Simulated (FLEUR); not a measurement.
# Magnetic state of MnIr from several starts, part 2 of 3

A self-consistent run ends on one state, which hangs on the start. Several orders of MnIr are started in FLEUR and their energies compared.

FLEUR MaX-R8.1; PBE; all-electron FLAPW, Dirac cores, scalar-relativistic bands.

So far. Step 2 (Start 1: ferro +): After 34 cycles the largest moment stands at 2.65 μB. Step 3 (Start 2: antiferro q=(1/2,1/2,0) +-): It lies 433 meV a seeded atom under the first start, and its largest moment is 2.89 μB against 2.65 μB.

## Step 4: Run 3 (antiferro q=(0,1/2,0) +-)

An opposed order shows whether neighbours prefer unlike signs.

The cell is doubled to 4 atoms to hold this order. The mesh is halved along the doubled vector, so that both cells sample the same points. The k list default-1 (kpts.xml, not shown) is a Γ-centred 10×5×10 mesh.

File inp.xml:

```
<?xml version="1.0" encoding="UTF-8" standalone="no"?>
<fleurInput fleurInputVersion="0.39">
   <comment>
      MnIr
   </comment>
   <calculationSetup>
      <cutoffs Kmax="3.6" Gmax="10.8" GmaxXC="10.8" numbands="0"/>
      <scfLoop itmax="90" minDistance="0.00002" maxIterBroyd="15" imix="Anderson" alpha="0.05" precondParam="0.0" spinf="2.0" sdNocoIR="T"/>
      <coreElectrons ctail="T" frcor="F" kcrel="0" coretail_lmax="0"/>
      <xcFunctional name="pbe" relativisticCorrections="F"/>
      <magnetism jspins="2"/>
      <soc l_soc="F" theta="0.0" phi="0.0" spav="F"/>
      <expertModes spex="0" secvar="F"/>
      <geometryOptimization l_f="F" forcealpha="1.0" forcemix="BFGS" epsdisp="0.00001" epsforce="0.00001"/>
      <ldaU l_linMix="F" mixParam="0.05" spinf="1.0"/>
   </calculationSetup>
   <cell>
      <bzIntegration valenceElectrons="60.0" mode="hist" fermiSmearingEnergy="0.00183747">
         <kPointListSelection listName="default-1"/>
         <xi:include xmlns:xi="http://www.w3.org/2001/XInclude" href="kpts.xml"> </xi:include>
      </bzIntegration>
      <xi:include xmlns:xi="http://www.w3.org/2001/XInclude" href="sym.xml"> </xi:include>
      <bulkLattice scale="1.0">
         <bravaisMatrix>
            <row-1>    5.1511980964019504     0.0000000000000000     0.0000000000000000</row-1>
            <row-2>    0.0000000000000000    10.3023961928039007     0.0000000000000000</row-2>
            <row-3>    0.0000000000000000     0.0000000000000000     6.8842722719177996</row-3>
         </bravaisMatrix>
      </bulkLattice>
   </cell>
   <atomSpecies>
      <species name="Manganese 3.501" element="Mn" atomicNumber="25">
         <mtSphere radius="2.44" gridPoints="807" logIncrement="0.015"/>
         <atomicCutoffs lmax="10" lnonsphr="8"/>
         <electronConfig flipSpins="F">
            <coreConfig>(1s1/2) (2s1/2) (2p1/2) (2p3/2)</coreConfig>
            <valenceConfig>(3s1/2) (3p1/2) (3p3/2) (4s1/2) (3d3/2) (3d5/2)</valenceConfig>
            <stateOccupation state="(3d3/2)" spinUp="1.2505" spinDown="0.7495"/>
            <stateOccupation state="(3d5/2)" spinUp="3.0" spinDown="0.0"/>
         </electronConfig>
         <energyParameters s="4" p="4" d="3" f="4"/>
         <lo type="SCLO" l="0" n="3" eDeriv="0"/>
         <lo type="SCLO" l="1" n="3" eDeriv="0"/>
      </species>
      <species name="Manganese -3.501" element="Mn" atomicNumber="25">
         <mtSphere radius="2.44" gridPoints="807" logIncrement="0.015"/>
         <atomicCutoffs lmax="10" lnonsphr="8"/>
         <electronConfig flipSpins="F">
            <coreConfig>(1s1/2) (2s1/2) (2p1/2) (2p3/2)</coreConfig>
            <valenceConfig>(3s1/2) (3p1/2) (3p3/2) (4s1/2) (3d3/2) (3d5/2)</valenceConfig>
            <stateOccupation state="(3d3/2)" spinUp="0.7495" spinDown="1.2505"/>
            <stateOccupation state="(3d5/2)" spinUp="0.0" spinDown="3.0"/>
         </electronConfig>
         <energyParameters s="4" p="4" d="3" f="4"/>
         <lo type="SCLO" l="0" n="3" eDeriv="0"/>
         <lo type="SCLO" l="1" n="3" eDeriv="0"/>
      </species>
      <species name="Iridium (Ir)" element="Ir" atomicNumber="77">
         <mtSphere radius="2.44" gridPoints="807" logIncrement="0.017"/>
         <atomicCutoffs lmax="10" lnonsphr="8"/>
         <electronConfig flipSpins="F">
            <coreConfig>(1s1/2) (2s1/2) (2p1/2) (2p3/2) (3s1/2) (3p1/2) (3p3/2) (4s1/2) (3d3/2) (3d5/2) (4p1/2) (4p3/2) (5s1/2) (4d3/2) (4d5/2) (4f5/2) (4f7/2)</coreConfig>
            <valenceConfig>(5p1/2) (5p3/2) (6s1/2) (5d3/2) (5d5/2)</valenceConfig>
            <stateOccupation state="(5d3/2)" spinUp="1.400000" spinDown="1.400000"/>
            <stateOccupation state="(5d5/2)" spinUp="2.100000" spinDown="2.100000"/>
         </electronConfig>
         <energyParameters s="6" p="6" d="5" f="5"/>
         <lo type="SCLO" l="1" n="5" eDeriv="0"/>
      </species>
   </atomSpecies>
   <atomGroups>
      <atomGroup species="Manganese 3.501">
         <relPos label="                   1">1.000/2.000 .0000000000 1.000/2.000</relPos>
         <force calculate="T" relaxXYZ="TTT"/>
      </atomGroup>
      <atomGroup species="Manganese -3.501">
         <relPos label="                   2">1.000/2.000 1.000/2.000 1.000/2.000</relPos>
         <force calculate="T" relaxXYZ="TTT"/>
      </atomGroup>
      <atomGroup species="Iridium (Ir)">
         <relPos label="                   3">.0000000000 -1.000/4.000 .0000000000</relPos>
         <relPos label="                   4">.0000000000 1.000/4.000 .0000000000</relPos>
         <force calculate="T" relaxXYZ="TTT"/>
      </atomGroup>
   </atomGroups>
   <output dos="F" band="F" slice="F">
      <bandDOS minEnergy="-.5*Htr" maxEnergy="0.5*Htr" sigma="0.015" storeEVData="T"/>
      <plotting iplot="0" polar="F">
         <plot TwoD="T" vec1="  1.0  0.0  0.0" vec2="  0.0  1.0  0.0" vec3="  0.0  0.0  1.0" zero="  0.0  0.0  0.0" file="plot"/>
      </plotting>
      <moessbauerParams electricFieldGradient="F" isomerShift="F" coreHyperfine="F" valenceHyperfine="F"/>
   </output>
</fleurInput>
```

File crystal.txt:

```
MnIr
&input film=F cartesian=F /
2.72589664150  0.00000000000  0.00000000000
0.00000000000  5.45179328300  0.00000000000
0.00000000000  0.00000000000  3.64300000000
1.8897261246
1.0 1.0 1.0

4
25 0.50000000000  0.25000000000  0.50000000000 : 3.501
25 0.50000000000  0.75000000000  0.50000000000 : -3.501
77 0.00000000000  0.00000000000  0.00000000000
77 0.00000000000  0.50000000000  0.00000000000

&kpt div1=10 div2=5 div3=10 gamma=T /
```

On the command line:

```bash
> OMP_NUM_THREADS=1 inpgen -f crystal.txt > inpgen.log  # inp.xml is then edited as shown
> OMP_NUM_THREADS=1 mpirun -n 4 fleur_MPI > fleur.log
```

The program printed:

```text
[banner, memory and clock lines left out]
Welcome to FLEUR        (www.flapw.de)
      MaX-Release 8.1          (www.max-centre.eu)

 ========== k-point set info ==========
 Selected k-point list: default-1
 k-point list type: mesh
 10 x 5 x 10
 Number of k points: 108

 [... set-up left out ...]
 Iteration:     1   Distance:      13.01420235 me/bohr^3
 Iteration:     2   Distance:      11.50386396 me/bohr^3
 Iteration:     3   Distance:       5.78546690 me/bohr^3
 Iteration:     4   Distance:       4.82162904 me/bohr^3
 Iteration:     5   Distance:       2.99705444 me/bohr^3
[...]
<sumOfEigenvalues value="   -23246.4246280631">
               <coreElectrons value="-23216.6072659037"/>
               <valenceElectrons value="-29.8173621595"/>
            </sumOfEigenvalues>
         [... left out ...]
            <freeEnergy value="-38033.6273923742"/>
            <extrapolationTo0K value="-38033.6267078992"/>
         </totalEnergy>
         <densityConvergence units="me/bohr^3">
            <chargeDensity spin="1" distance="0.0000115842"/>
            <chargeDensity spin="2" distance="0.0000109367"/>
            <overallChargeDensity distance="0.0000156594"/>
            <spinDensity distance="0.0000161985"/>
         </densityConvergence>
      </iteration>
```

It took 70 s on 4 MPI ranks of AMD EPYC 9R45, shared host; peak memory 0.43 GiB.

Spin moment in the muffin-tin sphere by atom:

| atom | spin moment in the muffin-tin sphere (μB) |
| --- | --- |
| Mn1 | 2.71 |
| Mn2 | -2.71 |
| Ir3 | 0.00 |
| Ir4 | 0.00 |

Numbers from this step:

| Item | Value |
| --- | --- |
| free energy | -1034947.7253 eV |
| program's band gap on this mesh (in a metal only a level spacing) | 1.24e-5 eV |
| magnetization | 0 μB |
| final state | antiferromagnetic |

It lies 134 meV a seeded atom under the first start, and its largest moment is 2.71 μB against 2.65 μB.

## Step 5: Start 4: antiferro q=(1/2,1/2,1/2) +-

Another pattern of signs weighs the neighbour shells otherwise.

The cell is doubled to 4 atoms to hold this order. The mesh is halved along the doubled vector, so that both cells sample the same points. The k list default-1 (kpts.xml, not shown) is a Γ-centred 5×10×10 mesh.

inp.xml, as its differences from that of step 4:

```diff
@@ -24,5 +24,5 @@
          <bravaisMatrix>
-            <row-1>    5.1511980964019504     0.0000000000000000     0.0000000000000000</row-1>
-            <row-2>    0.0000000000000000    10.3023961928039007     0.0000000000000000</row-2>
-            <row-3>    0.0000000000000000     0.0000000000000000     6.8842722719177996</row-3>
+            <row-1>   10.3023961928039007     0.0000000000000000     0.0000000000000000</row-1>
+            <row-2>    5.1511980964019504     5.1511980964019504     0.0000000000000000</row-2>
+            <row-3>    5.1511980964019504     0.0000000000000000     6.8842722719177996</row-3>
          </bravaisMatrix>
@@ -72,3 +72,3 @@
       <atomGroup species="Manganese 3.501">
-         <relPos label="                   1">1.000/2.000 .0000000000 1.000/2.000</relPos>
+         <relPos label="                   1">1.000/2.000 1.000/2.000 1.000/2.000</relPos>
          <force calculate="T" relaxXYZ="TTT"/>
@@ -76,3 +76,3 @@
       <atomGroup species="Manganese -3.501">
-         <relPos label="                   2">1.000/2.000 1.000/2.000 1.000/2.000</relPos>
+         <relPos label="                   2">.0000000000 1.000/2.000 1.000/2.000</relPos>
          <force calculate="T" relaxXYZ="TTT"/>
@@ -80,4 +80,4 @@
       <atomGroup species="Iridium (Ir)">
-         <relPos label="                   3">.0000000000 -1.000/4.000 .0000000000</relPos>
-         <relPos label="                   4">.0000000000 1.000/4.000 .0000000000</relPos>
+         <relPos label="                   3">-1.000/4.000 .0000000000 .0000000000</relPos>
+         <relPos label="                   4">1.000/4.000 .0000000000 .0000000000</relPos>
          <force calculate="T" relaxXYZ="TTT"/>
```

File crystal.txt:

```
MnIr
&input film=F cartesian=F /
5.45179328300  0.00000000000  0.00000000000
2.72589664150  2.72589664150  0.00000000000
2.72589664150  0.00000000000  3.64300000000
1.8897261246
1.0 1.0 1.0

4
25 0.75000000000  0.50000000000  0.50000000000 : 3.501
25 0.25000000000  0.50000000000  0.50000000000 : -3.501
77 0.00000000000  0.00000000000  0.00000000000
77 0.50000000000  0.00000000000  0.00000000000

&kpt div1=5 div2=10 div3=10 gamma=T /
```

The program printed:

```text
[banner, memory and clock lines left out]
Welcome to FLEUR        (www.flapw.de)
      MaX-Release 8.1          (www.max-centre.eu)

 ========== k-point set info ==========
 Selected k-point list: default-1
 k-point list type: mesh
 5 x 10 x 10
 Number of k points: 108

 [... set-up left out ...]
 Iteration:     1   Distance:      13.25946897 me/bohr^3
 Iteration:     2   Distance:      11.60186982 me/bohr^3
 Iteration:     3   Distance:       6.80854409 me/bohr^3
 Iteration:     4   Distance:       4.91051762 me/bohr^3
 Iteration:     5   Distance:       4.15771508 me/bohr^3
[...]
<sumOfEigenvalues value="   -23246.7961129009">
               <coreElectrons value="-23216.9084008914"/>
               <valenceElectrons value="-29.8877120095"/>
            </sumOfEigenvalues>
         [... left out ...]
            <freeEnergy value="-38033.6335578091"/>
            <extrapolationTo0K value="-38033.6328729622"/>
         </totalEnergy>
         <densityConvergence units="me/bohr^3">
            <chargeDensity spin="1" distance="0.0000096526"/>
            <chargeDensity spin="2" distance="0.0000096533"/>
            <overallChargeDensity distance="0.0000177479"/>
            <spinDensity distance="0.0000075981"/>
         </densityConvergence>
      </iteration>
```

Wall time 75 s (4 MPI ranks); peak memory 0.42 GiB; 4.9 min of CPU time.

This step gave:

* free energy: -1034947.8931 eV
* program's band gap on this mesh (in a metal only a level spacing): 0.004695 eV
* magnetization: 0 μB
* final state: antiferromagnetic
* largest moment: 2.518 μB

It lies 218 meV a seeded atom under the first start, and its largest moment is 2.52 μB against 2.65 μB.

## Step 6: Run 5 (no spin polarisation)

Without spin polarisation no moment can form, so the difference from the other runs is what forming moments gains.

The k list default-1 (kpts.xml, not shown) is a Γ-centred 10×10×10 mesh.

File inp.xml:

```
<?xml version="1.0" encoding="UTF-8" standalone="no"?>
<fleurInput fleurInputVersion="0.39">
   <comment>
      MnIr
   </comment>
   <calculationSetup>
      <cutoffs Kmax="3.6" Gmax="10.8" GmaxXC="10.8" numbands="0"/>
      <scfLoop itmax="90" minDistance="0.00002" maxIterBroyd="15" imix="Anderson" alpha="0.05" precondParam="0.0" spinf="2.0" sdNocoIR="T"/>
      <coreElectrons ctail="T" frcor="F" kcrel="0" coretail_lmax="0"/>
      <xcFunctional name="pbe" relativisticCorrections="F"/>
      <magnetism jspins="1"/>
      <soc l_soc="F" theta="0.0" phi="0.0" spav="F"/>
      <expertModes spex="0" secvar="F"/>
      <geometryOptimization l_f="F" forcealpha="1.0" forcemix="BFGS" epsdisp="0.00001" epsforce="0.00001"/>
      <ldaU l_linMix="F" mixParam="0.05" spinf="1.0"/>
   </calculationSetup>
   <cell>
      <bzIntegration valenceElectrons="30.0" mode="hist" fermiSmearingEnergy="0.00183747">
         <kPointListSelection listName="default-1"/>
         <xi:include xmlns:xi="http://www.w3.org/2001/XInclude" href="kpts.xml"> </xi:include>
      </bzIntegration>
      <xi:include xmlns:xi="http://www.w3.org/2001/XInclude" href="sym.xml"> </xi:include>
      <bulkLattice scale="1.0">
         <bravaisMatrix>
            <row-1>    5.1511980964019504     0.0000000000000000     0.0000000000000000</row-1>
            <row-2>    0.0000000000000000     5.1511980964019504     0.0000000000000000</row-2>
            <row-3>    0.0000000000000000     0.0000000000000000     6.8842722719177996</row-3>
         </bravaisMatrix>
      </bulkLattice>
   </cell>
   <atomSpecies>
      <species name="Manganese (Mn)" element="Mn" atomicNumber="25">
         <mtSphere radius="2.44" gridPoints="807" logIncrement="0.015"/>
         <atomicCutoffs lmax="10" lnonsphr="8"/>
         <electronConfig flipSpins="F">
            <coreConfig>(1s1/2) (2s1/2) (2p1/2) (2p3/2)</coreConfig>
            <valenceConfig>(3s1/2) (3p1/2) (3p3/2) (4s1/2) (3d3/2) (3d5/2)</valenceConfig>
            <stateOccupation state="(3d3/2)" spinUp="1.000000" spinDown="1.000000"/>
            <stateOccupation state="(3d5/2)" spinUp="1.500000" spinDown="1.500000"/>
         </electronConfig>
         <energyParameters s="4" p="4" d="3" f="4"/>
         <lo type="SCLO" l="0" n="3" eDeriv="0"/>
         <lo type="SCLO" l="1" n="3" eDeriv="0"/>
      </species>
      <species name="Iridium (Ir)" element="Ir" atomicNumber="77">
         <mtSphere radius="2.44" gridPoints="807" logIncrement="0.017"/>
         <atomicCutoffs lmax="10" lnonsphr="8"/>
         <electronConfig flipSpins="F">
            <coreConfig>(1s1/2) (2s1/2) (2p1/2) (2p3/2) (3s1/2) (3p1/2) (3p3/2) (4s1/2) (3d3/2) (3d5/2) (4p1/2) (4p3/2) (5s1/2) (4d3/2) (4d5/2) (4f5/2) (4f7/2)</coreConfig>
            <valenceConfig>(5p1/2) (5p3/2) (6s1/2) (5d3/2) (5d5/2)</valenceConfig>
            <stateOccupation state="(5d3/2)" spinUp="1.400000" spinDown="1.400000"/>
            <stateOccupation state="(5d5/2)" spinUp="2.100000" spinDown="2.100000"/>
         </electronConfig>
         <energyParameters s="6" p="6" d="5" f="5"/>
         <lo type="SCLO" l="1" n="5" eDeriv="0"/>
      </species>
   </atomSpecies>
   <atomGroups>
      <atomGroup species="Manganese (Mn)">
         <relPos label="                   1">1.000/2.000 1.000/2.000 1.000/2.000</relPos>
         <force calculate="T" relaxXYZ="TTT"/>
      </atomGroup>
      <atomGroup species="Iridium (Ir)">
         <relPos label="                   2">.0000000000 .0000000000 .0000000000</relPos>
         <force calculate="T" relaxXYZ="TTT"/>
      </atomGroup>
   </atomGroups>
   <output dos="F" band="F" slice="F">
      <bandDOS minEnergy="-.5*Htr" maxEnergy="0.5*Htr" sigma="0.015" storeEVData="T"/>
      <plotting iplot="0" polar="F">
         <plot TwoD="T" vec1="  1.0  0.0  0.0" vec2="  0.0  1.0  0.0" vec3="  0.0  0.0  1.0" zero="  0.0  0.0  0.0" file="plot"/>
      </plotting>
      <moessbauerParams electricFieldGradient="F" isomerShift="F" coreHyperfine="F" valenceHyperfine="F"/>
   </output>
</fleurInput>
```

File crystal.txt:

```
MnIr
&input film=F cartesian=F /
2.72589664150  0.00000000000  0.00000000000
0.00000000000  2.72589664150  0.00000000000
0.00000000000  0.00000000000  3.64300000000
1.8897261246
1.0 1.0 1.0

2
25 0.50000000000  0.50000000000  0.50000000000
77 0.00000000000  0.00000000000  0.00000000000

&kpt div1=10 div2=10 div3=10 gamma=T /
```

The program printed:

```text
[banner, memory and clock lines left out]
Welcome to FLEUR        (www.flapw.de)
      MaX-Release 8.1          (www.max-centre.eu)

 ========== k-point set info ==========
 Selected k-point list: default-1
 k-point list type: mesh
 0 x 0 x 0
 Number of k points: 128

 [... set-up left out ...]
 Iteration:     1   Distance:      16.17897869 me/bohr^3
 Iteration:     2   Distance:      13.75935958 me/bohr^3
 Iteration:     3   Distance:      11.96103160 me/bohr^3
 Iteration:     4   Distance:       5.67300008 me/bohr^3
 Iteration:     5   Distance:       6.25618950 me/bohr^3
[...]
<FermiEnergy value="0.4682824304" units="Htr"/>
         [... left out ...]
         <totalEnergy value="   -19016.8025147240" units="Htr">
            <sumOfEigenvalues value="   -11624.3323453946">
               <coreElectrons value="-11609.2876899988"/>
               <valenceElectrons value="-15.0446553958"/>
            </sumOfEigenvalues>
         [... left out ...]
            <freeEnergy value="-19016.8036928440"/>
            <extrapolationTo0K value="-19016.8031037840"/>
         </totalEnergy>
         <densityConvergence units="me/bohr^3">
            <chargeDensity spin="1" distance="0.0000073237"/>
         </densityConvergence>
      </iteration>
```

The job ended after 12 s (4 MPI ranks; peak memory 0.25 GiB).

Numbers from this step:

- free energy: -517473.5905 eV
- program's band gap on this mesh (in a metal only a level spacing): 0.002865 eV
- final state: non-magnetic (no spin polarisation)

It lies 138 meV a seeded atom over the first start.

## Step 7: Energies of the orders

Free energies are divided by the number of seeded atoms, so that cells of unlike size compare. Wavevectors q in the names are fractions of the primitive cell's reciprocal vectors.

Orders:

| start | final state | typed order kept | energy over the lowest (meV a seeded atom) | largest sphere moment (μB) | net moment (μB a primitive cell) | mesh matched | CPU time (s) |
| --- | --- | --- | --- | --- | --- | --- | --- |
| ferro + | ferromagnetic, with opposed induced moments | yes | 433.2 | 2.646 | 2.509 | yes | 111.3 |
| antiferro q=(1/2,1/2,0) +- | antiferromagnetic | yes | 0 | 2.893 | 0 | yes | 269.4 |
| antiferro q=(0,1/2,0) +- | antiferromagnetic | yes | 299.5 | 2.706 | 0 | yes | 275.6 |
| antiferro q=(1/2,1/2,1/2) +- | antiferromagnetic | yes | 215.6 | 2.518 | 0 | yes | 296.1 |
| no spin polarisation | non-magnetic | - | 571.7 | 0 | 0 | yes | 44.72 |

[end of part 2 of 3]

[Logs and program files are shortened in this print: banners, set-up blocks, solver, clock and traceback lines can be left out without a mark of their own.]

[Logs are printed without paths, hosts, clocks, repeated set-up lines and the standing remarks that a program may print on its own settings, such as how far it seeks lower states.]

[Hosts, paths, dates, database ids (printed as entryN), source tags and the programs' standing remarks are cut or masked in the printed files.]

[Where a cell is said to come from a database of computed structures, the database is the Materials Project.]
